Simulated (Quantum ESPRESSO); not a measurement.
# AlN: band edges against volume

How do the gap and the masses of AlN follow its volume? The cell was relaxed beforehand at this level; its volume lies 0.3 % over that of the starting entry.

Main program and level: Quantum ESPRESSO 7.5; DFT PBEsol, scalar-relativistic, plane waves, GBRV ultrasoft pseudopotentials.

The database entry behind the starting cell differs from later determinations by our own check (inner coordinate u about 0.002 short), so it need not match the best structure at ambient conditions.

### Step 1. The structure

The structure is hexagonal, space group P6_3mc (No. 186). Conventional cell: a = 3.115 Å, b = 3.115 Å, c = 4.988 Å, α = 90.00°, β = 90.00°, γ = 120.00°. Nearest to Al lie 4 N at 1.89 to 1.90 Å. Nearest to N lie 4 Al at 1.89 to 1.90 Å. Farther neighbours and most contacts between anions are not listed.

Coordinates:

```cif
data_structure
_symmetry_space_group_name_H-M 'P6_3mc'
_symmetry_Int_Tables_number 186
_cell_length_a 3.1151
_cell_length_b 3.1151
_cell_length_c 4.9882
_cell_angle_alpha 90.000
_cell_angle_beta 90.000
_cell_angle_gamma 120.000
_cell_volume 41.92
loop_
_atom_site_label
_atom_site_type_symbol
_atom_site_symmetry_multiplicity
_atom_site_Wyckoff_symbol
_atom_site_fract_x
_atom_site_fract_y
_atom_site_fract_z
_atom_site_occupancy
Al1 Al 2 b 0.33333 0.66667 0.99909 1
N1 N 2 b 0.33333 0.66667 0.38091 1
```

### Step 2. Ground state

The ground state of the cell from which the strained cells are made.

Input file scf.in:

```
&control
   calculation = 'scf'
   prefix = 'x'
   outdir = './tmp'
   pseudo_dir = './pseudo'
   tprnfor = .true.
   tstress = .true.
/
&system
   ibrav = 0
   nat = 4
   ntyp = 2
   ecutwfc = 45.0
   ecutrho = 270.0
   occupations = 'fixed'
   nbnd = 10
/
&electrons
   conv_thr = 1.0d-12
   mixing_beta = 0.7
   electron_maxstep = 100
/
ATOMIC_SPECIES
 Al     26.9815  Al.upf
 N      14.0070  N.upf
CELL_PARAMETERS angstrom
     3.115056195    0.000000000    0.000000000
    -1.557528097    2.697717799    0.000000000
     0.000000000    0.000000000    4.988247720
ATOMIC_POSITIONS crystal
 Al     0.333333333   0.666666667  -0.000911580
 Al     0.666666667   0.333333333   0.499088420
 N      0.333333333   0.666666667   0.380911580
 N      0.666666667   0.333333333   0.880911580
K_POINTS automatic
 6 6 4 0 0 0
```

Launch:

```bash
> OMP_NUM_THREADS=1 mpirun -n 8 pw.x -nk 8 -in scf.in > scf.out
```

Log:

```text
Program PWSCF v.7.5

     This program is part of the open-source Quantum ESPRESSO suite
     for quantum simulation of materials; please cite
         "P. Giannozzi et al., J. Phys.:Condens. Matter 21 395502 (2009);
         "P. Giannozzi et al., J. Phys.:Condens. Matter 29 465901 (2017);
         "P. Giannozzi et al., J. Chem. Phys. 152 154105 (2020);
     in publications or presentations arising from this work. More details at

     Message from routine setup:
[...]
Total force =     0.000002     Total SCF correction =     0.000000

     Computing stress (Cartesian axis) and pressure

          total   stress  (Ry/bohr**3)                   (kbar)     P=       -0.02
  -0.00000006   0.00000000   0.00000000           -0.01        0.00        0.00
   0.00000000  -0.00000006   0.00000000            0.00       -0.01        0.00
   0.00000000   0.00000000  -0.00000026            0.00        0.00       -0.04

     Writing all to output data dir ./tmp/x.save/ :
     XML data file, charge density, pseudopotentials, collected wavefunctions

   JOB DONE.
[key lines of the parts left out:]
!    total energy              =     -53.94278426 Ry
convergence has been achieved in  18 iterations
```

Wall time 3.9 s (8 MPI ranks of Arm Neoverse N1, shared host); peak memory 0.08 GiB; 30 s of CPU time.

A gap read on the k-mesh alone can miss the band edges.

Numbers from this step:

```yaml
free_energy: -733.9290 eV
energy_per_atom: -183.4822 eV
volume_per_atom: 10.48 Å³
pressure: -0.002 GPa
gap_on_the_ground_state_mesh: 4.074 eV
```

At this level the gap is 4.07 eV on the k-mesh of the self-consistent run, which can miss the band edges.

### Step 3. Cell, V/V0 = 1

Only what the input leaves free is relaxed, among it some of the cell's degrees of freedom.

The unstrained member of the series.

relax.in, as its differences from scf.in of step 2:

```diff
@@ -1,3 +1,3 @@
 &control
-   calculation = 'scf'
+   calculation = 'vc-relax'
    prefix = 'x'
@@ -7,2 +7,5 @@
    tstress = .true.
+   forc_conv_thr = 1.5d-04
+   etot_conv_thr = 1.0d-06
+   nstep = 40
 /
@@ -14,9 +17,16 @@
    ecutrho = 270.0
-   occupations = 'fixed'
-   nbnd = 10
+   occupations = 'smearing'
+   smearing = 'gaussian'
+   degauss = 0.001
 /
 &electrons
-   conv_thr = 1.0d-12
+   conv_thr = 1.0d-10
    mixing_beta = 0.7
    electron_maxstep = 100
+/
+&ions
+/
+&cell
+   press_conv_thr = 0.1
+   cell_dofree = 'shape'
 /
```

Launch:

```bash
> OMP_NUM_THREADS=1 mpirun -n 8 pw.x -nk 8 -in relax.in > relax.out
```

Log:

```text
[banner, memory and clock lines left out]
Program PWSCF v.7.5

     Message from routine setup:
     using ibrav=0 with symmetry is DISCOURAGED, use correct ibrav instead

     G-vector sticks info

     bravais-lattice index     =            0
     lattice parameter (alat)  =       5.8866  a.u.
     unit-cell volume          =     282.8831 (a.u.)^3
     number of atoms/cell      =            4
     number of atomic types    =            2
[...]
SCF correction compared to forces is large: reduce conv_thr to get better values

     Computing stress (Cartesian axis) and pressure

          total   stress  (Ry/bohr**3)                   (kbar)     P=       -0.01
   0.00000001  -0.00000000  -0.00000000            0.00       -0.00       -0.00
  -0.00000000   0.00000001  -0.00000000           -0.00        0.00       -0.00
   0.00000000   0.00000000  -0.00000020            0.00        0.00       -0.03

     XML data file, charge density, pseudopotentials, collected wavefunctions
[key lines of the parts left out:]
!    total energy              =     -53.94278426 Ry
the Fermi energy is     8.1785 ev
convergence has been achieved in  14 iterations
```

Run time: 6.5 s. Hardware: 8 MPI ranks; peak memory 0.08 GiB; 51 s of CPU time.

Little changed from the start: no atom moved by 0.005 Å and no cell edge by 0.1 %.

The pressure is 0.00 GPa.

### Step 4. Band edges, V/V0 = 1

The curvature is taken from levels at small steps around each extremum, in 13 directions and at two step lengths.

Input file bands.in:

```
&control
  verbosity = 'high'
   calculation = 'bands'
   prefix = 'x'
   outdir = './tmp'
   pseudo_dir = './pseudo'
/
&system
  nbnd = 18
   ibrav = 0
   nat = 4
   ntyp = 2
   ecutwfc = 45.0
   ecutrho = 270.0
   occupations = 'smearing'
   smearing = 'gaussian'
   degauss = 0.001
/
&electrons
  diago_full_acc = .true.
  diago_thr_init = 1.0d-9
   conv_thr = 1.0d-10
   mixing_beta = 0.7
   electron_maxstep = 100
/
ATOMIC_SPECIES
 Al     26.9815  Al.upf
 N      14.0070  N.upf
CELL_PARAMETERS angstrom
     3.115056195    0.000000000    0.000000000
    -1.557528097    2.697717799    0.000000000
     0.000000000    0.000000000    4.988247720
ATOMIC_POSITIONS crystal
 Al     0.333333333   0.666666667  -0.000911580
 Al     0.666666667   0.333333333   0.499088420
 N      0.333333333   0.666666667   0.380911580
 N      0.666666667   0.333333333   0.880911580
K_POINTS crystal
 212
   0.000000000  0.000000000  0.000000000 1
   0.003966213 -0.001983106  0.000000000 1
   0.000000000  0.003434841  0.000000000 1
   0.000000000  0.000000000  0.006351234 1
   0.002804536  0.001026531  0.000000000 1
   0.002804536 -0.003831067  0.000000000 1
   0.002804536 -0.001402268  0.004491001 1
   0.002804536 -0.001402268 -0.004491001 1
      [... 204 more points cut here ...]
```

Launch:

```bash
> OMP_NUM_THREADS=1 mpirun -n 8 pw.x -nk 8 -in bands.in > bands.out
```

Log:

```text
[banner, memory and clock lines left out]
Program PWSCF v.7.5

     Atomic positions and unit cell read from directory:
     ./tmp/x.save/

     Message from routine setup:
     using ibrav=0 with symmetry is DISCOURAGED, use correct ibrav instead

     G-vector sticks info

     bravais-lattice index     =            0
     lattice parameter (alat)  =       5.8866  a.u.
     unit-cell volume          =     282.8831 (a.u.)^3
     number of atoms/cell      =            4
     number of atomic types    =            2
     number of electrons       =        16.00
[...]
-8.1948  -5.9943   0.9096   6.1215   6.1220   6.7934   6.7942   7.0084
[...]
21.2958  21.3055

          k = 0.0000 0.0040 0.0000 (  1441 PWs)   bands (ev):

[...]
21.2958  21.3055

          k = 0.0000 0.0000 0.0040 (  1443 PWs)   bands (ev):

[...]
21.3072  21.3072

     [... levels at further points cut ...]
          k = 0.0086-0.0086-0.0086 (  1442 PWs)   bands (ev):

    -8.1928  -5.9951   0.9138   6.1154   6.1204   6.7861   6.7937   7.0033
    11.0944  13.4953  17.4538  17.9359  17.9520  19.8406  19.9026  19.9095
    21.2342  21.3009

     XML data file, pseudopotentials, collected wavefunctions
```

Elapsed: 10 s, on 8 MPI ranks; peak memory 0.09 GiB.

Principal masses from central differences at 0.008 and 0.03 1/Å; none where several bands meet, where no mass tensor could be fitted or where the gap at the point is too small for a parabola; 0.04 and 0.08 1/Å away from Γ, extrapolated to zero step, since the plane-wave count jumps with k. Band extrema:

```
      band          point      k1      k2      k3  valleys in the zone  degeneracy  E - E_VBM (eV)  direct gap there (eV)  m1 (m_e)  m2 (m_e)  m3 (m_e)  DOS mass of one valley (m_e)  conductivity mass (m_e)  non-parabolicity (1/eV)
conduction              Γ       0       0       0                    1           1           4.074                  4.074     0.287     0.299     0.299                         0.295                    0.295                        -
conduction  (0,-0.5,0.34)       0    -0.5  0.3369                    6           1           4.796                  5.907     0.392     0.432     0.832                         0.521                    0.495                        -
conduction              K  0.3333  0.3333       0                    2           1           4.878                  7.319      0.39     0.631     0.631                         0.538                    0.523                        -
   valence              Γ       0       0       0                    1           1               0                  4.074     0.241      4.43      4.43                          1.68                    0.651                        -
```

The gap is 4.074 eV.

### Step 5. Cell, V/V0 = 0.98

The volume is imposed; shape and ions relax where symmetry leaves them free.

The cell differs from the one that the last finished run ended in (a 3.115 → 3.094 Å, b 3.115 → 3.094 Å, c 4.988 → 4.955 Å).

relax.in: that of step 3 with these lines changed.

```diff
@@ -36,5 +36,5 @@
 CELL_PARAMETERS angstrom
-     3.115056195    0.000000000    0.000000000
-    -1.557528097    2.697717799    0.000000000
-     0.000000000    0.000000000    4.988247720
+     3.094149147    0.000000000    0.000000000
+    -1.547074574    2.679611765    0.000000000
+     0.000000000    0.000000000    4.954768539
 ATOMIC_POSITIONS crystal
```

Launch:

```bash
> OMP_NUM_THREADS=1 mpirun -n 8 pw.x -nk 8 -in relax.in > relax.out
```

Log:

```text
[banner, memory and clock lines left out]
Program PWSCF v.7.5

     Message from routine setup:
     using ibrav=0 with symmetry is DISCOURAGED, use correct ibrav instead

     G-vector sticks info

     bravais-lattice index     =            0
     lattice parameter (alat)  =       5.8471  a.u.
     unit-cell volume          =     277.2254 (a.u.)^3
     number of atoms/cell      =            4
     number of atomic types    =            2
[...]
atom    4 type  2   force =     0.00000000   -0.00000000    0.00000348

     Total force =     0.000007     Total SCF correction =     0.000000

     Computing stress (Cartesian axis) and pressure

          total   stress  (Ry/bohr**3)                   (kbar)     P=       42.27
[...]
0.00000000   0.00028737  -0.00000000            0.00       42.27       -0.00
  -0.00000000  -0.00000000   0.00028733           -0.00       -0.00       42.27

     XML data file, charge density, pseudopotentials, collected wavefunctions
[key lines of the parts left out:]
!    total energy              =     -53.94196921 Ry
the Fermi energy is     8.4275 ev
convergence has been achieved in  19 iterations
```

The job ended after 10 s (8 MPI ranks; peak memory 0.17 GiB; 83 s of CPU time).

Little changed from the start: no atom moved by 0.005 Å and no cell edge by 0.1 %.

The pressure is 4.23 GPa.

### Step 6. Band edges, V/V0 = 0.98

Input file bands.in:

```
&control
  verbosity = 'high'
   calculation = 'bands'
   prefix = 'x'
   outdir = './tmp'
   pseudo_dir = './pseudo'
/
&system
  nbnd = 18
   ibrav = 0
   nat = 4
   ntyp = 2
   ecutwfc = 45.0
   ecutrho = 270.0
   occupations = 'smearing'
   smearing = 'gaussian'
   degauss = 0.001
/
&electrons
  diago_full_acc = .true.
  diago_thr_init = 1.0d-9
   conv_thr = 1.0d-10
   mixing_beta = 0.7
   electron_maxstep = 100
/
ATOMIC_SPECIES
 Al     26.9815  Al.upf
 N      14.0070  N.upf
CELL_PARAMETERS angstrom
     3.095605335    0.000000000    0.000000000
    -1.547802668    2.680872861    0.000000000
     0.000000000    0.000000000    4.950108141
ATOMIC_POSITIONS crystal
 Al     0.333333333   0.666666667  -0.001112293
 Al     0.666666667   0.333333333   0.498887707
 N      0.333333333   0.666666667   0.381112293
 N      0.666666667   0.333333333   0.881112293
K_POINTS crystal
 106
   0.000000000  0.000000000  0.000000000 1
   0.003941447 -0.001970724  0.000000000 1
   0.000000000  0.003413393  0.000000000 1
   0.000000000  0.000000000  0.006302673 1
   0.002787024  0.001020122  0.000000000 1
   0.002787024 -0.003807146  0.000000000 1
   0.002787024 -0.001393512  0.004456663 1
   0.002787024 -0.001393512 -0.004456663 1
      [... 98 more points cut here ...]
```

Launch:

```bash
> OMP_NUM_THREADS=1 mpirun -n 8 pw.x -nk 8 -in bands.in > bands.out
```

Log:

```text
[banner, memory and clock lines left out]
Program PWSCF v.7.5

     Atomic positions and unit cell read from directory:
     ./tmp/x.save/
     Atomic positions from file used, from input discarded

     Message from routine setup:
     using ibrav=0 with symmetry is DISCOURAGED, use correct ibrav instead

     G-vector sticks info

     bravais-lattice index     =            0
     lattice parameter (alat)  =       5.8471  a.u.
     unit-cell volume          =     277.2254 (a.u.)^3
     number of atoms/cell      =            4
     number of atomic types    =            2
[...]
-8.1060  -5.8341   1.0360   6.3189   6.3194   7.0005   7.0013   7.2354
[...]
21.6469  21.6570

          k =-0.0000 0.0039-0.0000 (  1411 PWs)   bands (ev):

[...]
21.6469  21.6570

          k = 0.0000 0.0000 0.0039 (  1411 PWs)   bands (ev):

[...]
21.6587  21.6587

     [... levels at further points cut ...]
          k = 0.0085-0.0085-0.0085 (  1407 PWs)   bands (ev):

    -8.1039  -5.8350   1.0403   6.3129   6.3178   6.9934   7.0008   7.2303
    11.4871  13.8715  17.8427  18.2807  18.2970  20.2797  20.2974  20.3041
    21.5844  21.6523

     XML data file, pseudopotentials, collected wavefunctions
```

It took 5.3 s on 8 MPI ranks; peak memory 0.17 GiB.

Principal masses from central differences at 0.008 and 0.03 1/Å; none where several bands meet, where no mass tensor could be fitted or where the gap at the point is too small for a parabola; 0.04 and 0.08 1/Å away from Γ, extrapolated to zero step, since the plane-wave count jumps with k. Band extrema:

```
      band  point  k1  k2  k3  valleys in the zone  degeneracy  E - E_VBM (eV)  direct gap there (eV)  m1 (m_e)  m2 (m_e)  m3 (m_e)  DOS mass of one valley (m_e)  conductivity mass (m_e)  non-parabolicity (1/eV)
conduction      Γ   0   0   0                    1           1            4.24                   4.24     0.296     0.307     0.307                         0.303                    0.303                        -
   valence      Γ   0   0   0                    1           1               0                   4.24     0.246      4.31      4.31                          1.66                    0.662                        -
```

The gap is 4.240 eV, +166 meV against the first member of the series.

### Step 7. Cell, V/V0 = 1.02

The cell differs from the one that the last finished run ended in (a 3.096 → 3.136 Å, b 3.096 → 3.136 Å, c 4.950 → 5.021 Å).

relax.in: that of step 5 with these lines changed.

```diff
@@ -36,5 +36,5 @@
 CELL_PARAMETERS angstrom
-     3.094149147    0.000000000    0.000000000
-    -1.547074574    2.679611765    0.000000000
-     0.000000000    0.000000000    4.954768539
+     3.135686307    0.000000000    0.000000000
+    -1.567843154    2.715584000    0.000000000
+     0.000000000    0.000000000    5.021283436
 ATOMIC_POSITIONS crystal
```

Launch:

```bash
> OMP_NUM_THREADS=1 mpirun -n 8 pw.x -nk 8 -in relax.in > relax.out
```

Log:

```text
[banner, memory and clock lines left out]
Program PWSCF v.7.5

     Message from routine setup:
     using ibrav=0 with symmetry is DISCOURAGED, use correct ibrav instead

     G-vector sticks info

     bravais-lattice index     =            0
     lattice parameter (alat)  =       5.9256  a.u.
     unit-cell volume          =     288.5408 (a.u.)^3
     number of atoms/cell      =            4
     number of atomic types    =            2
[...]
atom    4 type  2   force =    -0.00000000    0.00000000   -0.00001028

     Total force =     0.000021     Total SCF correction =     0.000000

     Computing stress (Cartesian axis) and pressure

          total   stress  (Ry/bohr**3)                   (kbar)     P=      -38.38
[...]
-0.00000000  -0.00026084  -0.00000000           -0.00      -38.37       -0.00
   0.00000000   0.00000000  -0.00026096            0.00        0.00      -38.39

     XML data file, charge density, pseudopotentials, collected wavefunctions
[key lines of the parts left out:]
!    total energy              =     -53.94205038 Ry
the Fermi energy is     7.9364 ev
convergence has been achieved in  15 iterations
```

Wall time 11 s (8 MPI ranks); peak memory 0.17 GiB.

Little changed from the start: no atom moved by 0.005 Å and no cell edge by 0.1 %.

The pressure is -3.84 GPa.

### Step 8. Band edges, V/V0 = 1.02

Input file bands.in:

```
&control
  verbosity = 'high'
   calculation = 'bands'
   prefix = 'x'
   outdir = './tmp'
   pseudo_dir = './pseudo'
/
&system
  nbnd = 18
   ibrav = 0
   nat = 4
   ntyp = 2
   ecutwfc = 45.0
   ecutrho = 270.0
   occupations = 'smearing'
   smearing = 'gaussian'
   degauss = 0.001
/
&electrons
  diago_full_acc = .true.
  diago_thr_init = 1.0d-9
   conv_thr = 1.0d-10
   mixing_beta = 0.7
   electron_maxstep = 100
/
ATOMIC_SPECIES
 Al     26.9815  Al.upf
 N      14.0070  N.upf
CELL_PARAMETERS angstrom
     3.134413004    0.000000000    0.000000000
    -1.567206503    2.714481287    0.000000000
     0.000000000    0.000000000    5.025363890
ATOMIC_POSITIONS crystal
 Al     0.333333333   0.666666667  -0.000743505
 Al     0.666666667   0.333333333   0.499256495
 N      0.333333333   0.666666667   0.380743505
 N      0.666666667   0.333333333   0.880743505
K_POINTS crystal
 106
   0.000000000  0.000000000  0.000000000 1
   0.003990859 -0.001995429  0.000000000 1
   0.000000000  0.003456185  0.000000000 1
   0.000000000  0.000000000  0.006398492 1
   0.002821963  0.001032910  0.000000000 1
   0.002821963 -0.003854873  0.000000000 1
   0.002821963 -0.001410982  0.004524417 1
   0.002821963 -0.001410982 -0.004524417 1
      [... 98 more points cut here ...]
```

Launch:

```bash
> OMP_NUM_THREADS=1 mpirun -n 8 pw.x -nk 8 -in bands.in > bands.out
```

Log:

```text
[banner, memory and clock lines left out]
Program PWSCF v.7.5

     Atomic positions and unit cell read from directory:
     ./tmp/x.save/
     Atomic positions from file used, from input discarded

     Message from routine setup:
     using ibrav=0 with symmetry is DISCOURAGED, use correct ibrav instead

     G-vector sticks info

     bravais-lattice index     =            0
     lattice parameter (alat)  =       5.9256  a.u.
     unit-cell volume          =     288.5408 (a.u.)^3
     number of atoms/cell      =            4
     number of atomic types    =            2
[...]
-8.2804  -6.1475   0.7884   5.9303   5.9308   6.5932   6.5940   6.7913
[...]
20.9564  20.9658

          k = 0.0000 0.0040-0.0000 (  1461 PWs)   bands (ev):

[...]
20.9564  20.9658

          k = 0.0000 0.0000 0.0040 (  1461 PWs)   bands (ev):

[...]
20.9674  20.9674

     [... levels at further points cut ...]
          k = 0.0086-0.0086-0.0086 (  1461 PWs)   bands (ev):

    -8.2784  -6.1483   0.7926   5.9243   5.9293   6.5857   6.5935   6.7861
    10.7153  13.1305  17.0795  17.6001  17.6159  19.4183  19.5197  19.5267
    20.8958  20.9613

     XML data file, pseudopotentials, collected wavefunctions
```

Wall time 5.8 s (8 MPI ranks); peak memory 0.17 GiB; 45 s of CPU time.

Principal masses from central differences at 0.008 and 0.03 1/Å; none where several bands meet, where no mass tensor could be fitted or where the gap at the point is too small for a parabola; 0.04 and 0.08 1/Å away from Γ, extrapolated to zero step, since the plane-wave count jumps with k. Band extrema:

```
      band  point  k1  k2  k3  valleys in the zone  degeneracy  E - E_VBM (eV)  direct gap there (eV)  m1 (m_e)  m2 (m_e)  m3 (m_e)  DOS mass of one valley (m_e)  conductivity mass (m_e)  non-parabolicity (1/eV)
conduction      Γ   0   0   0                    1           1           3.912                  3.912     0.278     0.291     0.291                         0.287                    0.287                        -
   valence      Γ   0   0   0                    1           1               0                  3.912     0.236      4.53      4.53                          1.69                    0.641                        -
```

The gap is 3.912 eV, -162 meV against the first member of the series.

(Continued in part 2 of 3.)

[Launcher and loader lines and one remark on files are left out of these logs.]

[Logs are printed without paths, hosts, clocks, repeated set-up lines and the standing remarks that a program may print on its own settings, such as how far it seeks lower states.]

[Hosts, paths, dates, database ids (printed as entryN), source tags and the programs' standing remarks are cut or masked in the printed files.]
